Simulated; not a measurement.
# Angle-resolved view of bilayer T-SnS2, part 5 of 5

How far below the vacuum do the levels of bilayer T-SnS2 lie, and where along the normal do they sit?

DFT, PBEsol, plane-wave PAW, default files, scalar-relativistic (the session's first sound run).

So far, ionisation potential, upper face (eV): step 2 (relaxing the atoms, PBEsol) 6.65; step 3 (bands by layer, PBEsol) 6.66; step 4 (with spin–orbit coupling, PBEsol spin-orbit) 6.65.

### 5. Before relaxation (continued)

The planar mean, electrostatic potential oscillates, so the rows of the table below give means over windows of 1 Å about each position, cut where the curve ends. Its maxima inside the range that stand out by 2 % of the span (Å: eV): 8.9: -0.662, 12.0: 6.40, 15.2: -0.665. Its minima: 7.9: -4.81, 10.1: -4.81, 14.0: -4.81, 16.2: -4.82.

From the valence-band maximum. The planar mean, electrostatic potential by z; means over each step:

z (Å), planar mean, electrostatic potential (eV) and a bar from the least value:
```
        0       6.80 ##############################
        1       6.80 ##############################
        2       6.80 ##############################
        3       6.80 ##############################
        4       6.80 ##############################
        5       6.78 ##############################
        6       6.25 #############################
        7      -0.09 ############
        8      -4.38 
        9      -1.81 #######
       10      -4.44 
       11       0.65 ##############
       12       6.13 ############################
       13       1.49 ################
       14      -4.44 
       15      -1.91 #######
       16      -4.25 #
       17      -0.91 #########
       18       6.06 ############################
       19       6.77 ##############################
       20       6.80 ##############################
       21       6.80 ##############################
       22       6.80 ##############################
       23       6.80 ##############################
```

Levels are drawn here with a half width of 0.08 eV, so heights of A(k,E) don't compare between steps with other widths.

The two runs compared:

```
                                                                quantity  this run  base run  difference
                                   ionisation potential, upper face (eV)       6.8    6.6559       0.144
upper vacuum level less the lowest empty level (Kohn–Sham affinity) (eV)    5.3305    5.2929      0.0376
                                                  gap on the k-mesh (eV)    1.4695    1.3629       0.107
```

One result that differs is the gap on the k-mesh, 1.47 eV against 1.36 eV.

### 6. Other settings

This step: DFT, PBEsol, plane-wave PAW, default files, scalar-relativistic; changed: scf.occupations.method = "tetrahedron_uncorrected".

Some settings are changed to see whether the read-outs move.

input.yaml reads:

```yaml
crystal:
  lattice:
    - [3.6233817178, 0.0, 0.0]
    - [-1.8116908589, 3.1379406152, 0.0]
    - [0.0, 0.0, 24.0915385915]
  atoms:
    - { symbol: S, position: [0.3333333333, 0.6666666667, 0.6779640379] }
    - { symbol: Sn, position: [0.6666666667, 0.3333333333, 0.6167259122] }
    - { symbol: S, position: [0.0, 0.0, 0.555402443] }
    - { symbol: S, position: [0.6666666667, 0.3333333333, 0.4445942182] }
    - { symbol: Sn, position: [0.3333333333, 0.6666666667, 0.3833274033] }
    - { symbol: S, position: [0.0, 0.0, 0.3220004344] }
kpoints:
  mp_grid: { grid: [12, 12, 1] }
scf:
  occupations: { method: tetrahedron_uncorrected }
  n_extra_bands: 8
hamiltonian:
  xc: pbesol
  pseudopotentials: { kind: paw }
output:
  forces: true
  write_potential: true
  volumetric_format: []
  dos:
    projected: true
    de: 0.05
    e_range: [-30, 12]
    method: { smearing: { sigma: 0.12, scheme: gaussian } }
```

On the command line:

```bash
dft run input.yaml --threads 2 --pin off --max-ram 4096MiB --backend cpu --events-out ev --progress --plain --runs-dir out
```

Numbers of over 12 decimals in the logs are rounded to 6 here.

What it wrote:

```text
[...]
Crystal: 6 atoms, lattice volume = 273.920 Å³
Basis set: ecut = 420 eV, 5301 PW (Γ), exchange–correlation on 50×50×324 points (8 copies of the dense FFT grid, shifted against one another)
Bands: 34, of which v1, the nominal top of the filled ones, is band 26 counted from 1 (25 counted from 0)
Symmetry: 6 space group operations
[...]
k-points: 19 of 144 (time reversal used)
[...]
SCF iter   1: F=—  HF=-15441.622788 eV  |F-HF|=—  |Δ(HF+E_count)|=         —  Δρ=3.68e-3  dr2=7.14e-2  ethr=1.77e-3  ⟨swp⟩=11.1  Hψ=3888  notcnv=0
[...]
SCF iter   9: F=-15441.603109 eV  HF=-15441.603109 eV  |F-HF|=2.28e-8  |Δ(HF+E_count)|=   9.89e-8  Δρ=2.08e-6  dr2=3.49e-8  ethr=1.92e-10  ⟨swp⟩=14.7  Hψ=5322  notcnv=0
SCF 1 converged in 9 iterations: F = -15441.603109 eV  dr2 = 3.49e-8
[...]
SCF converged after 9 iterations
Free energy (F): -15441.603109 eV
[...]
Internal energy: -15441.603109 eV  (E = F + TS)
E sigma→0 (E₀):  -15441.603109 eV
Fermi energy:    -0.196868 eV
[...]
--- Forces (eV/Å), atoms counted from 1 ---
  atom   1  S     -0.00000000     0.00000000     0.06869859
  atom   2  Sn     0.00000000     0.00000000     0.07577342
  atom   3  S      0.00000000    -0.00000000     0.00720594
  atom   4  S      0.00000000    -0.00000000    -0.01141471
  atom   5  Sn    -0.00000000    -0.00000000    -0.07055149
  atom   6  S     -0.00000000     0.00000000    -0.06971309
  max |Σ_I F_I| component: 1.35e-6 eV/Å
--- Band table (eV; the first three rows and the last of 19) ---
  k-point 0: bands = [... 22 lower, -0.4207, -0.4207, -0.3067, -0.3067, 2.0616, 2.8296, 3.4484, 3.5700, ... 4 higher]
  k-point 1: bands = [... 22 lower, -0.6339, -0.4152, -0.3687, -0.2304, 2.4534, 2.9273, 3.8648, 3.9910, ... 4 higher]
  k-point 2: bands = [... 22 lower, -1.2465, -0.3839, -0.3618, -0.1969, 2.7055, 2.8355, 4.3672, 4.5376, ... 4 higher]
  k-point 18: bands = [... 22 lower, -1.4090, -1.0684, -1.0497, -0.6315, 2.3745, 2.4708, 5.4039, 5.6919, ... 4 higher]
```

Wall time 11 s (2 threads of Intel Xeon Platinum 8175M at 2.50GHz (Skylake/Cascade Lake), shared host); peak memory 0.56 GiB.

This step gave:

| Item | Value |
| --- | --- |
| free energy | -15441.6031 eV |
| Fermi energy | -0.1969 eV |
| gap on the k-mesh | 1.363 eV |
| share of occupied states in no projected shell | 0.0058 of the occupied states in the window |
| ionisation potential, upper face | 6.656 eV |
| upper vacuum level less the lowest empty level (Kohn–Sham affinity) | 5.293 eV |
| ionisation potential, lower face | 6.656 eV |

Maxima picked by a test of local sharpness, so broad peaks and shoulders can be missing; peaks within 0.45 eV of a curve's cut are left out. Valence peaks, by row:

```
photon energy (eV)  binding energy (eV)  height (% of the maximum within 13 eV)  main shell  its share (%)
               150                20.75                                   22.01       Sn 4d          93.78
               150                11.25                                    55.8        S 3s          96.94
               150                 6.85                                   19.89        S 3p          62.15
               150                  5.6                                   17.94        S 3p           54.2
               150                 4.25                                   29.59        S 3p          87.67
               150                 2.35                                   57.37        S 3p          93.35
               150                  0.9                                    93.3        S 3p          98.47
               150                  0.4                                     100        S 3p          99.06
              1487                20.75                                    1131       Sn 4d          99.87
              1487                11.25                                     100        S 3s           87.9
              1487                 6.85                                   29.17       Sn 5s          57.84
              1487                 5.65                                   23.46        S 3s          43.49
              1487                 4.25                                   23.23        S 3p          40.52
              1487                  2.4                                   33.24        S 3p          55.06
              1487                  0.9                                   36.72        S 3p          80.62
              1487                  0.4                                   41.27        S 3p          84.47
              2984                20.75                                   741.3       Sn 4d          99.82
              2984                11.25                                     100        S 3s          88.24
              2984                 6.85                                   33.95       Sn 5s           71.6
              2984                 5.65                                   25.02       Sn 5s          47.72
              2984                 4.25                                   19.92       Sn 5p          44.88
              2984                 2.45                                    25.5       Sn 5p          39.43
              2984                  0.9                                   21.01        S 3p          66.75
              2984                  0.4                                   22.65        S 3p          73.99
              5415                20.75                                   440.5       Sn 4d           99.7
              5415                11.25                                     100        S 3s           88.3
              5415                 6.85                                   43.06       Sn 5s          80.72
              5415                  5.7                                   29.23       Sn 5s          59.79
              5415                  4.3                                   18.67       Sn 5p          51.26
              5415                 2.45                                   22.31       Sn 5p          48.69
              5415                  0.9                                   14.12        S 3p          51.36
              5415                 0.45                                   14.37        S 3p          60.25
```

Spectra as before, but with a recipe of its own (widths, and in some runs the light), which changes peak heights and what is resolved: Gaussian 0.2 eV, Lorentzian 0.2 eV plus 0.03 times the binding energy, linear light, analyser at 30°, emission 75° from the normal, Fermi edge at 300 K; some photon energies differ too.

Side by side:

```
              quantity  this run  base run  difference
gap on the k-mesh (eV)    1.3629    1.3629      2.4e-6
```

The ionisation potential, upper vacuum level less the lowest empty level (Kohn–Sham affinity) and gap on the k-mesh move by 0.00 eV at most against the base run, and the converged energy is the same to the last digits.

### 7. What came out

```
ionisation potential          : 6.66 eV
electron affinity (Kohn–Sham) : 5.29 eV
```

**Reading.** The valence top of bilayer T-SnS2 lies 6.66 eV below the vacuum and the lowest empty level 5.29 eV without spin–orbit coupling (6.65 and 5.29 eV with it). The gap on the path is indirect, from a point between K and Γ to M; with spin–orbit coupling it is indirect, from a point between K and Γ to M, 1.35 eV. At 1486.7 eV the valence spectrum has its highest listed peaks within 13 eV at 0.4 eV (S 3p), 0.9 eV (S 3p), 2.4 eV (S 3p), 6.9 eV (Sn 5s) and 11.3 eV (S 3s), and the deeper Sn 4d line at 20.8 eV is higher still (without the spin–orbit splitting that a measurement shows). The shell named is the one with most of the intensity, cross sections included, not always the one with most states there. In the main run, from 1486.7 eV towards hard X-rays the S 3s share grows by 11 points, as its cross section falls more slowly with photon energy than those of the shells it gains on. With spin-orbit coupling on, the ionisation potential stays within 0.02 eV. With the starting cell and positions, the ionisation potential moves from 6.66 to 6.80 eV. The structure comes from a computed Materials Project entry, not from a measurement. Semilocal functionals put filled localised shells such as Sn 4d too near the top of the filled states. The slab is slightly polar and has no dipole correction: the values for both faces are one reading in the middle of a sloping vacuum, and the faces differ by about 0.05 eV. The affinity uses the Kohn–Sham gap, which is too small, so the true affinity is lower and the true ionisation potential usually higher.

[Logs are printed without paths, hosts, clocks, repeated set-up lines and the standing remarks that a program may print on its own settings, such as how far it seeks lower states.]

[Hosts, paths, dates, database ids (printed as entryN), source tags and the programs' standing remarks are cut or masked in the printed files.]

[Maps of the electrostatic potential energy from the program leave out the sawtooth potential of an applied field or a dipole correction, so their vacuum need not be flat; work functions include it.]
